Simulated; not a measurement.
**Bi_P in InP (F-43m), charge −1**

Aim: the structure, spin and electronic states of Bi_P in InP (F-43m) with charge −1. The model is a cell of 54 host atoms with 1 P taken out and 1 Bi put in.

Method: plane-wave PAW DFT, r2SCAN and HSE06; relaxation and single points of a defect supercell at fixed charge in a uniform background.

Report form: the programs' logs are mostly left out.

In doubt: the hybrid run may have settled on a false gap or state (step 4), so the values of those runs are not to be relied on.

### 1. Starting point

The cell holds 54 atoms: 27 In, 26 P and 1 Bi. Cell: a = 12.532 Å, b = 12.532 Å, c = 12.532 Å, α = 60.0°, β = 60.0°, γ = 60.0°. It derives from InP (space group F-43m). Nearest the centre at fractional (0.417, 0.417, 0.417): Bi28 at 0.00 Å, In29 at 2.56 Å, In45 at 2.56 Å, In33 at 2.56 Å, In27 at 2.56 Å, P46 at 4.18 Å, P34 at 4.18 Å, P30 at 4.18 Å. The cell carries charge −1.

Coordinates:

```xyz
54
Lattice="0.0000 8.8613 8.8613 8.8613 0.0000 8.8613 8.8613 8.8613 0.0000" Properties=species:S:1:pos:R:3 pbc="T T T"
In    0.0000    0.0000    0.0000
P     1.4768    1.4768    1.4768
In    2.9537    2.9537    0.0000
P     4.4307    4.4307    1.4768
In    5.9076    5.9076    0.0000
P     7.3844    7.3844    1.4768
In    2.9537    0.0000    2.9537
P     4.4307    1.4768    4.4307
In    5.9075    2.9537    2.9537
P     7.3845    4.4307    4.4307
In    8.8613    5.9076    2.9537
P    10.3383    7.3844    4.4307
In    5.9076    0.0000    5.9076
P     7.3844    1.4768    7.3844
In    8.8613    2.9537    5.9076
P    10.3383    4.4307    7.3844
In   11.8152    5.9076    5.9076
P    13.2920    7.3844    7.3844
In    0.0000    2.9537    2.9537
P     1.4768    4.4307    4.4307
In    2.9537    5.9075    2.9537
P     4.4307    7.3845    4.4307
In    5.9076    8.8613    2.9537
P     7.3844   10.3383    4.4307
In    2.9537    2.9537    5.9075
P     4.4307    4.4307    7.3845
In    5.9075    5.9075    5.9075
Bi    7.3845    7.3845    7.3845
In    8.8613    8.8613    5.9075
P    10.3383   10.3383    7.3845
In    5.9076    2.9537    8.8613
P     7.3844    4.4307   10.3383
In    8.8613    5.9075    8.8613
P    10.3383    7.3845   10.3383
In   11.8152    8.8613    8.8613
P    13.2920   10.3383   10.3383
In    0.0000    5.9076    5.9076
P     1.4768    7.3844    7.3844
In    2.9537    8.8613    5.9076
P     4.4307   10.3383    7.3844
In    5.9076   11.8152    5.9076
P     7.3844   13.2920    7.3844
In    2.9537    5.9076    8.8613
P     4.4307    7.3844   10.3383
In    5.9075    8.8613    8.8613
P     7.3845   10.3383   10.3383
In    8.8613   11.8152    8.8613
P    10.3383   13.2920   10.3383
In    5.9076    5.9076   11.8152
P     7.3844    7.3844   13.2920
In    8.8613    8.8613   11.8152
P    10.3383   10.3383   13.2920
In   11.8152   11.8152   11.8152
P    13.2920   13.2920   13.2920
```

The host's dielectric constants go in as inputs: 11.88 for the electrons alone, 14.87 with the ions, computed on the host (DFPT, PBEsol).

The cell's shortest repeat is 12.5 Å.

The total moment is held at 1 μB.

### 2. Relaxation, r2SCAN

Each atom starts 0.05 Å or so off its site in a random direction: a symmetric start keeps its symmetry, and would miss off-centre moves and Jahn–Teller distortions. Forces are taken on a 2×2×2 shifted mesh. The cell holds 1 electron more than the neutral one, with a uniform background that keeps it neutral on the whole. The electron count is odd, so at least one spin is unpaired; this run locks the moment at 1 μB.

qm1_M1.relax/input.yaml reads:

```yaml
crystal:
  lattice:
    - [0.0, 2.95377733, 2.95377733]
    - [2.95377733, 0.0, 2.95377733]
    - [2.95377733, 2.95377733, 0.0]
  atoms:
    - { symbol: In, position: [0.0, 0.0, 0.0] }
    - { symbol: P, position: [0.25, 0.25, 0.25] }
  supercell: [3, 3, 3]
  defects: [{ substitution: { at: 27, symbol: Bi } }]
total_charge: -1
basis:
  ecutwfc: 500
  xc_grid: 2
hamiltonian:
  xc: r2scan
  pseudopotentials: { kind: paw, paw: { folder: soft_1 } }
kpoints:
  mp_grid: { grid: [2, 2, 2], shift: [0.5, 0.5, 0.5] }
magnetization:
  spin_polarized: true
  initial_magnetization: 1
  spin_locking: { lock_magnetization: hard }
scf:
  occupations: { method: fixed }
  max_iter: 80
output:
  forces: true
  charged_corrections:
    epsilon: 11.88
    static_epsilon: 14.87
    defect_position: [0.416667, 0.416667, 0.416667]
relax:
  f_tol: 0.02
  max_steps: 60
  random_displacement: { amplitude: 0.05, seed: 4285 }
checkpoint:
  write: "../qm1_M1.relax.run"
  compress: false
  write_wavefunctions: true
  write_every: 100000
```

Started as:

```bash
dft run input.yaml --threads 32 --pin off --max-ram 84787MiB --backend cuda --events-out ev --progress --plain --runs-dir out --max-vram 78GiB
```

The job ended after 22 s (1 × NVIDIA GB200 with 32 threads of Arm Neoverse V2, shared host; peak memory 6.1 GiB; 98 s of CPU time).

Relaxation path:

| step | energy less that of the first step (eV) | largest force component (eV/Å) |
| --- | --- | --- |
| 1 | 0.0000 | 2.6881 |
| 2 | -1.6258 | 0.5176 |
| 3 | -1.8672 | 0.1032 |
| 4 | -1.8750 | 0.0100 |
| 5 | -1.8750 | 0.0100 |

The atoms that moved most (Å, from the sites as typed, ahead of the random displacement, the mean shift of all atoms taken out):

| atom | dx | dy | dz | length |
| --- | --- | --- | --- | --- |
| In45 | -0.134 | 0.135 | 0.133 | 0.232 |
| In29 | 0.131 | 0.131 | -0.132 | 0.228 |
| In33 | 0.131 | -0.130 | 0.133 | 0.228 |
| In27 | -0.130 | -0.132 | -0.132 | 0.227 |
| P34 | 0.032 | 0.014 | 0.031 | 0.046 |
| P40 | -0.031 | 0.033 | -0.011 | 0.046 |
| P30 | 0.032 | 0.032 | 0.010 | 0.046 |
| P46 | 0.014 | 0.032 | 0.029 | 0.045 |

The largest force component ends at 0.0100 eV/Å, within the tolerance of 0.02 eV/Å. The energy fell by 1.88 eV, counted from the randomly displaced start.

Neighbours of Bi28 at the end:

| atom | distance (Å) |
| --- | --- |
| In29 | 2.786 |
| In45 | 2.787 |
| In33 | 2.787 |
| In27 | 2.788 |
| P46 | 4.217 |
| P44 | 4.217 |
| P26 | 4.218 |
| P40 | 4.219 |
| P16 | 4.219 |
| P24 | 4.219 |
| P22 | 4.220 |
| P34 | 4.221 |
| P32 | 4.221 |
| P30 | 4.221 |
| P12 | 4.222 |
| P10 | 4.224 |

### 3. Single point

This run also reports how far each state near the gap is spread, and the spin density at the nuclei.

qm1_M1.semi/input.yaml reads:

```yaml
crystal:
  checkpoint: "../qm1_M1.relax.run"
  host: checkpoint
total_charge: -1
basis:
  ecutwfc: 500
  xc_grid: 2
hamiltonian:
  xc: r2scan
  pseudopotentials: { kind: paw, paw: { folder: soft_1 } }
kpoints:
  mp_grid: { grid: [2, 2, 2], shift: [0.5, 0.5, 0.5] }
magnetization:
  spin_polarized: true
  initial_magnetization: 1
  spin_locking: { lock_magnetization: hard }
scf:
  occupations: { method: fixed }
  max_iter: 80
output:
  forces: true
  charged_corrections:
    epsilon: 11.88
    static_epsilon: 14.87
    defect_position: [0.416667, 0.416667, 0.416667]
  eigenvalues: true
  eigenstates: { localisation: true }
  efg: {}
checkpoint:
  read: "../qm1_M1.relax.run"
  write: "../qm1_M1.semi.run"
  compress: false
  write_wavefunctions: false
  write_every: 100000
```

It took 8.5 s on 1 × NVIDIA GB200 with 32 threads; peak memory 3.7 GiB; 2 min of CPU time.

From eigenstates.tsv, first k-point; energies on the run's zero. The participation number counts the atoms that a state is spread over, of 54; bands count from 0.

| spin | band | energy (eV) | occupation | participation | largest share on | share |
| --- | --- | --- | --- | --- | --- | --- |
| down | 242 | 6.038 | 1.00 | 35.8 | P54 | 0.05 |
| down | 243 | 6.213 | 1.00 | 10.1 | Bi28 | 0.25 |
| down | 244 | 6.328 | 1.00 | 29.9 | Bi28 | 0.09 |
| down | 245 | 6.329 | 1.00 | 29.9 | Bi28 | 0.09 |
| down | 246 | 6.821 | 1.00 | 18.4 | Bi28 | 0.16 |
| down | 247 | 6.822 | 1.00 | 18.3 | Bi28 | 0.16 |
| down | 248 | 8.374 | 0.00 | 51.6 | P52 | 0.02 |
| down | 249 | 8.565 | 0.00 | 52.5 | In27 | 0.02 |
| down | 250 | 8.823 | 0.00 | 47.1 | In17 | 0.04 |
| down | 251 | 9.025 | 0.00 | 47.3 | P44 | 0.03 |
| down | 252 | 9.025 | 0.00 | 47.4 | P32 | 0.03 |
| up | 243 | 6.198 | 1.00 | 10.0 | Bi28 | 0.25 |
| up | 244 | 6.319 | 1.00 | 29.9 | Bi28 | 0.09 |
| up | 245 | 6.320 | 1.00 | 29.9 | Bi28 | 0.09 |
| up | 246 | 6.813 | 1.00 | 18.4 | Bi28 | 0.16 |
| up | 247 | 6.814 | 1.00 | 18.3 | Bi28 | 0.16 |
| up | 248 | 8.333 | 1.00 | 51.5 | P52 | 0.02 |
| up | 249 | 8.525 | 0.00 | 52.3 | In27 | 0.02 |
| up | 250 | 8.780 | 0.00 | 46.6 | In17 | 0.04 |
| up | 251 | 8.997 | 0.00 | 46.9 | In17 | 0.04 |
| up | 252 | 8.998 | 0.00 | 47.1 | P32 | 0.03 |
| up | 253 | 9.002 | 0.00 | 49.7 | In27 | 0.04 |

The largest moments in the atoms' spheres: P54 0.01, P4 0.01, P20 0.01, P8 0.01, P50 0.01, P42 0.01 μB.

Contact couplings A = (2/3) μ0 ge μB gN μN ρs / (2S h), for each element's most abundant magnetic isotope:

| atom | isotope | distance from the centre (Å) | contact spin density (e/Å³) | A (MHz) |
| --- | --- | --- | --- | --- |
| Bi28 | 209Bi | 0.00 | 1.70 | 184.4 |
| In51 | 115In | 4.90 | 1.13 | 164.7 |
| In47 | 115In | 4.90 | 1.12 | 163.6 |
| In35 | 115In | 4.90 | 1.12 | 163.4 |
| In37 | 115In | 7.67 | 1.05 | 152.6 |
| In13 | 115In | 7.67 | 1.04 | 152.4 |
| In5 | 115In | 7.67 | 1.04 | 152.2 |
| In27 | 115In | 2.79 | 0.917 | 133.9 |
| In15 | 115In | 4.91 | 0.891 | 130.1 |
| In39 | 115In | 4.90 | 0.889 | 129.8 |

### 4. Single point, HSE06

Exact exchange opens the gap and lessens the self-interaction that spreads bound carriers; this run is a single point, since a relaxation would cost many times more. This run also reports how far each state near the gap is spread, and the spin density at the nuclei.

qm1_M1.hybm/input.yaml, as its differences from qm1_M1.semi/input.yaml of step 3:

```diff
@@ -5,6 +5,6 @@
 basis:
-  ecutwfc: 500
+  ecutwfc: 420
   xc_grid: 2
 hamiltonian:
-  xc: r2scan
+  xc: hse06
   pseudopotentials: { kind: paw, paw: { folder: soft_1 } }
@@ -29,4 +29,3 @@
 checkpoint:
-  read: "../qm1_M1.relax.run"
-  write: "../qm1_M1.semi.run"
+  write: "../qm1_M1.hybm.run"
   compress: false
```

Run time: 60 s. Hardware: 1 × NVIDIA GB200 with 32 threads; peak memory 6.1 GiB.

Under HSE06 at a 2×2×2 shifted mesh the largest force component on this structure is 0.02 eV/Å.

The largest moments in the atoms' spheres: P54 0.01, P4 0.01, P20 0.01, P8 0.01, In51 0.01, P52 0.01 μB.

Contact couplings A = (2/3) μ0 ge μB gN μN ρs / (2S h), for each element's most abundant magnetic isotope:

| atom | isotope | distance from the centre (Å) | contact spin density (e/Å³) | A (MHz) |
| --- | --- | --- | --- | --- |
| Bi28 | 209Bi | 0.00 | 2.07 | 224.2 |
| In51 | 115In | 4.90 | 1.01 | 147.6 |
| In47 | 115In | 4.90 | 1.01 | 146.9 |
| In35 | 115In | 4.90 | 1.00 | 146.7 |
| In37 | 115In | 7.67 | 0.971 | 141.8 |

From the caveats of place-levels on the HSE06 run of this state at a 2×2×2 shifted mesh, each cut to its opening words:

- charge −1 (1 μB): how wide its charge is, is not read beside other atoms or cores, and a band state would take no correction
- charge −1 (1 μB): a band-filling correction moves a carrier to the host's band edge, which changes its energy by -1.065 eV
- charge −1 (1 μB): its alignment with the host at atomic sites is doubtful: the mean over the far sites moves by +0.0563 eV from their farther parts to their nearer, more than [...]
- charge −1 (1 μB): filled levels lie above empty ones at the fixed electron count
- charge −1 (1 μB): flagged: frontier gap under zero transfer term shift
- charge −1 (1 μB): flagged: stability check not made

### 5. Outcome

* charge: −1
* total moment: 1.00 μB, locked in the input
* energy gained in the first finished relaxation of this state as set up: 1.88 eV, from the randomly displaced start
* largest displacement from the ideal sites (r2SCAN): 0.23 Å
* neighbours of Bi28 (r2SCAN): In 2.79, In 2.79, In 2.79, In 2.79, P 4.22, P 4.22, P 4.22, P 4.22, P 4.22, P 4.22, P 4.22, P 4.22, P 4.22, P 4.22 Å
* move of Bi28 off its site: 0.00 Å
* states at the filling edge (r2SCAN, 2×2×2 shifted mesh): highest filled above lowest empty
* largest moment in an atom's sphere (r2SCAN, 2×2×2 shifted mesh): 0.01 μB on P54, 7.2 Å from the centre; 7 or more others come within a tenth of that
* states at the filling edge (HSE06, 2×2×2 shifted mesh): highest filled above lowest empty
* largest moment in an atom's sphere (HSE06, 2×2×2 shifted mesh): 0.01 μB on P54, 7.2 Å from the centre; 7 or more others come within a tenth of that

What this shows: At charge −1 the cell relaxes by 1.88 eV from its start (a figure that depends in part on that start) in its first finished relaxation; after the last one (r2SCAN) atoms stand up to 0.23 Å from the ideal sites. place-levels (HSE06) holds charge −1 at 1 μB, and puts (0/−1) at 1.38 eV (with band filling) above the valence top, with a gap of 1.34 eV. The energy fell by 1.875 eV from the randomly displaced start; against the sites as typed, In45 ends farthest off, by 0.23 Å, once the mean shift is taken out. Under r2SCAN at a 2×2×2 shifted mesh, the highest filled level lies above the lowest empty one, over k-points or spin channels, which fixed occupations don't describe. Under r2SCAN at a 2×2×2 shifted mesh, the place-levels run that reads this state adds a band-filling term of -1.07 eV, which it does where it finds carriers beyond a band edge of the host. Under r2SCAN the spin or a carrier reads as spread out; as far as it is, those hyperfine couplings shrink as the cell grows and aren't those of a centre alone. Under HSE06 at a 2×2×2 shifted mesh, the highest filled level lies above the lowest empty one, over k-points or spin channels, which fixed occupations don't describe. Under HSE06 at a 2×2×2 shifted mesh, the place-levels run that reads this state adds a band-filling term of -1.07 eV, which it does where it finds carriers beyond a band edge of the host. Under HSE06 the spin or a carrier reads as spread out; as far as it is, those hyperfine couplings shrink as the cell grows and aren't those of a centre alone. Limits (r2SCAN results): r2SCAN makes the gap too small and tends to spread out bound carriers; spin–orbit coupling, which can matter with heavy atoms, is left out.

[Logs are printed without paths, hosts, clocks, repeated set-up lines and the standing remarks that a program may print on its own settings, such as how far it seeks lower states.]

[Hosts, paths, dates, database ids (printed as entryN), source tags and the programs' standing remarks are cut or masked in the printed files.]

[A defect's name tells the site on which it was built; relaxed atoms can leave that site.]

[For some hosts the program warned that the k-mesh of the response run may be too coarse for force constants and the static dielectric constant; such warnings are not shown here.]
